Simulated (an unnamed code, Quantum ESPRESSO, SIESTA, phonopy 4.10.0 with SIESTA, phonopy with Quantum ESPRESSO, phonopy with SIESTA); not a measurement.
# LiH (Fm-3m): what a setting does to phonons from forces, part 3 of 3

Aim: how the phonons of LiH (Fm-3m) from displaced cells move with one setting.

Quantum ESPRESSO 7.5; DFT PBE, plane waves, GBRV ultrasoft pseudopotentials (first level; the others are named where they enter).

So far, highest optical zone-centre mode (no LO-TO term) (cm⁻¹): step 5 (from forces to phonons, Quantum ESPRESSO PBE (own cell)) 584; step 7 (force constants by phonopy, basis TZP) 605; step 10 (force constants by phonopy, basis SZ) 639; step 13 (force constants by phonopy, basis SZP) 616; step 16 (force constants by phonopy, basis DZ) 822.

The database entry behind the starting cell differs from later determinations by our own check (the deuteride, about 0.2 % short), so it need not match the best structure at ambient conditions.

**18. Forces on displaced atoms, basis DZP**

Strictly confined atomic orbitals (DZP) keep the basis small; forces then carry an error of the basis and a ripple from the real-space grid.

This step: DFT PBE, numerical atomic orbitals (DZP), PseudoDojo norm-conserving pseudopotentials converted to PSML (SIESTA 5.4.2).

Input file forces.py:

```python
import os
import numpy as np
from ase.io import read, write
from ase.units import Rydberg
from ase.calculators.siesta import Siesta
from ase.calculators.siesta.parameters import Species
from glob import glob

def calculator(label):
    return Siesta(label='siesta', directory=label, command='mpirun -n 2 siesta < PREFIX.fdf > PREFIX.out', xc='PBE', basis_set='DZP',
                  energy_shift=0.002 * Rydberg, mesh_cutoff=800 * Rydberg, spin='non-polarized', pseudo_path=os.path.abspath('pseudo'), symlink_pseudos=True,
                  species=[Species(symbol=e, basis_set='DZP', pseudopotential=e + '.psml') for e in ['Li', 'H']],
                  fdf_arguments={'kgrid.MonkhorstPack': ['8 0 0 0.0', '0 8 0 0.0', '0 0 8 0.0'], 'SCF.DM.Tolerance': 1e-6, 'MaxSCFIterations': 200, 'SCF.MustConverge': True,
                                 'ElectronicTemperature': '0.01 eV', 'SCF.Mixer.Weight': 0.2, 'SCF.Mixer.History': 8, 'Diag.ParallelOverK': True, 'PAO.Polarization.NonPerturbative': True,
                                 'Grid.CellSampling': ['0.5 0.5 0.0', '0.5 0.0 0.5', '0.0 0.5 0.5']})

forces = []
for name in sorted(glob('POSCAR-*')):
    atoms = read(name, format='vasp')
    atoms.calc = calculator(name.replace('POSCAR', 'disp'))
    forces.append(atoms.get_forces())
    print(name, 'energy', round(atoms.get_potential_energy(), 6), 'eV  largest force', round(float(abs(forces[-1]).max()), 5), 'eV/A', flush=True)
np.save('forces.npy', np.array(forces))
```

Input file POSCAR:

```
Li H 
 1.0000000000000000
    -2.0036186999999992    0.0000000000000000    2.0036186999999996
     0.0000000000000000    2.0036186999999979    2.0036186999999992
    -2.0036186999999992    2.0036186999999979    0.0000000000000000
 Li  H  
   1   1
Direct
  0.0000000000000000  0.0000000000000000  0.0000000000000000
  0.5000000000000000  0.5000000000000001  0.5000000000000000
```

Input file displace.py:

```python
import phonopy
from phonopy.interface.calculator import read_crystal_structure, write_supercells_with_displacements

cell, info = read_crystal_structure('POSCAR', interface_mode='vasp')
ph = phonopy.Phonopy(cell, supercell_matrix=[1, 1, 1], primitive_matrix='P')
ph.generate_displacements(distance=0.02)
write_supercells_with_displacements('vasp', ph.supercell, ph.supercells_with_displacements)
ph.save('phonopy_disp.yaml')
print(len(ph.supercells_with_displacements), 'displaced supercells of', len(ph.supercell), 'atoms')
```

On the command line:

```console
$ python displace.py
$ python forces.py
```

The log of the run:

```text
POSCAR-001 energy -212.640055 eV  largest force 0.01619 eV/A
POSCAR-002 energy -212.640055 eV  largest force 0.01615 eV/A
```

Hardware: 2 MPI ranks of Arm Neoverse V1, shared host.

The largest force component is 0.016 eV/Å.

**19. Force constants by phonopy, basis DZP**

Input file phonons.py:

```python
import numpy as np
import phonopy

ph = phonopy.load('phonopy_disp.yaml', produce_fc=False, is_nac=False)
f = np.load('forces.npy')
ph.forces = f - f.mean(axis=1, keepdims=True)
ph.produce_force_constants()
ph.symmetrize_force_constants()
ph.run_qpoints([[0, 0, 0]])
print('THz', np.round(ph.qpoints.frequencies[0], 3))
ph.set_irreps([0, 0, 0], degeneracy_tolerance=0.05)
ph.show_irreps()
```

On the command line:

```console
$ python phonons.py
```

The log of the run:

```text
THz [ 0.     0.     0.    17.815 17.815 17.815]

-------------------------------
  Irreducible representations
-------------------------------
q-point: [0. 0. 0.]
Point group: m-3m
Point group at q-point: m-3m

Original rotation matrices:

     1         2         3         4         5         6
 --------  --------  --------  --------  --------  --------
  1  0  0  -1  0  0   1  1  1  -1 -1 -1   0  1  0   0 -1  0
  0  1  0   0 -1  0   0  0 -1   0  0  1   1  0  0  -1  0  0
  0  0  1   0  0 -1  -1  0  0   1  0  0  -1 -1 -1   1  1  1

     7         8         9        10        11        12
 --------  --------  --------  --------  --------  --------
[...]
13        14        15        16        17        18
 --------  --------  --------  --------  --------  --------
[...]
37        38        39        40        41        42
[...]
43        44        45        46        47        48
[...]
Transformation matrix:

-0.500  0.000 -0.500
 0.000  0.500  0.500
 0.500  0.500  0.000

[...]
C4        S4       C4^2       sgh       C2        sgd
[...]
C4^2       sgh       C2        sgd       C3        S6
[...]
C2        sgd       C3        S6        C4        S4
[...]
C3        S6        C2        sgd       C3        S6
[...]
C4        S4        C3        S6        C4        S4
[...]
C3        S6        C2        sgd       C3        S6
 --------  --------  --------  --------  --------  --------
[...]
C2        sgd       C3        S6        C4        S4
 --------  --------  --------  --------  --------  --------
[...]
0  0 -1   0  0  1   0  0 -1   0  0  1   0  0 -1   0  0  1
  0 -1  0   0  1  0  -1  0  0   1  0  0   0  1  0   0 -1  0

Character table:

  1 (  -0.000): T1u
    ( 3,   0.0) ( 3, 180.0) ( 1,   0.0) ( 1, 180.0) ( 1, 180.0) ( 1,   0.0)
    ( 1,   0.0) ( 1, 180.0) ( 1, 180.0) ( 1,   0.0) ( 1, 180.0) ( 1,   0.0)
    ( 1, 180.0) ( 1,   0.0) ( 1, 180.0) ( 1,   0.0) ( 0,   0.0) ( 0,   0.0)
[...]
4 (  17.815): T1u
[...]
( 0,   0.0) ( 0,   0.0) ( 1, 180.0) ( 1,   0.0) ( 0,   0.0) ( 0,   0.0)
    ( 1, 180.0) ( 1,   0.0) ( 0,   0.0) ( 0,   0.0) ( 1,   0.0) ( 1, 180.0)
```

The highest optical mode goes from 584 cm⁻¹ in the first run to 594 cm⁻¹ in the same cell.

**20. Side by side: Quantum ESPRESSO PBE GBRV ultrasoft 45 (own cell) and SIESTA PBE DZP**

Worked out from the results:

```
root-mean-square difference : 10.08 cm⁻¹
largest difference          : 10.08 cm⁻¹
```

Optical modes, paired by symmetry label. Frequencies side by side, by row:

| q (reciprocal lattice) | mode | Quantum ESPRESSO PBE GBRV ultrasoft 45 (own cell) (cm⁻¹) | SIESTA PBE DZP (cm⁻¹) |
| --- | --- | --- | --- |
| 0 0 0 | 4 | 584.1 | 594.2 |
| 0 0 0 | 5 | 584.1 | 594.2 |
| 0 0 0 | 6 | 584.1 | 594.2 |

The largest difference on the solved modes is 10.1 cm⁻¹, 1.7 % of the first level's highest frequency, on a mode that goes from 584 to 594 cm⁻¹.

**21. All levels side by side**

Results are set side by side.

Optical modes at the zone centre, no LO-TO term. Levels:

| level | volume (Å³/atom) | highest (cm⁻¹) | median (cm⁻¹) | lowest optical (cm⁻¹) | imaginary modes |
| --- | --- | --- | --- | --- | --- |
| Quantum ESPRESSO PBE GBRV ultrasoft 45 (own cell) | 8.044 | 584.1 | 584.1 | 584.1 | 0 |
| SIESTA PBE TZP | 8.044 | 605.4 | 605.4 | 605.4 | 0 |
| SIESTA PBE SZ | 8.044 | 638.8 | 638.8 | 638.8 | 0 |
| SIESTA PBE SZP | 8.044 | 616 | 616 | 616 | 0 |
| SIESTA PBE DZ | 8.044 | 821.8 | 821.8 | 821.8 | 0 |
| SIESTA PBE DZP | 8.044 | 594.2 | 594.2 | 594.2 | 0 |

The highest mode spans 584.1 to 821.8 cm⁻¹ over the rows.

**22. Results**

```
space group after relaxation                                                       : Fm-3m
highest and lowest optical mode, Quantum ESPRESSO PBE GBRV ultrasoft 45 (own cell) : 584 and 584 cm⁻¹
highest and lowest optical mode, SIESTA PBE TZP                                    : 605 and 605 cm⁻¹
highest and lowest optical mode, SIESTA PBE SZ                                     : 639 and 639 cm⁻¹
highest and lowest optical mode, SIESTA PBE SZP                                    : 616 and 616 cm⁻¹
highest and lowest optical mode, SIESTA PBE DZ                                     : 822 and 822 cm⁻¹
highest and lowest optical mode, SIESTA PBE DZP                                    : 594 and 594 cm⁻¹
highest optical zone-centre mode (no LO-TO term) (first level)                     : 584.1 cm⁻¹
```

**Reading.** No other member holds the modes within 6 cm⁻¹ of SIESTA PBE TZP; the nearest moves one by 10.6 cm⁻¹, so the series doesn't show convergence. Against the plane-wave reference SIESTA PBE TZP misses by 3.6 % of its highest frequency (root mean square), an offset that the series doesn't resolve (program, basis, potentials); SIESTA PBE DZP comes nearer, at 1.7 %. With Quantum ESPRESSO PBE the optical modes of LiH at the zone centre lie at 584 cm⁻¹, so it is stable at Γ. Without the LO-TO term the highest polar mode is the transverse one. No row of the table has an imaginary mode at the zone centre; other wavevectors were not solved. All members share one cell. These are harmonic frequencies at zero temperature: anharmonic shifts and linewidths and thermal expansion are left out.

[Host names and launcher messages were left out of these logs when they were recorded.]

[Logs are printed without paths, hosts, clocks, repeated set-up lines and the standing remarks that a program may print on its own settings, such as how far it seeks lower states.]

[Hosts, paths, dates, database ids (printed as entryN), source tags and the programs' standing remarks are cut or masked in the printed files.]
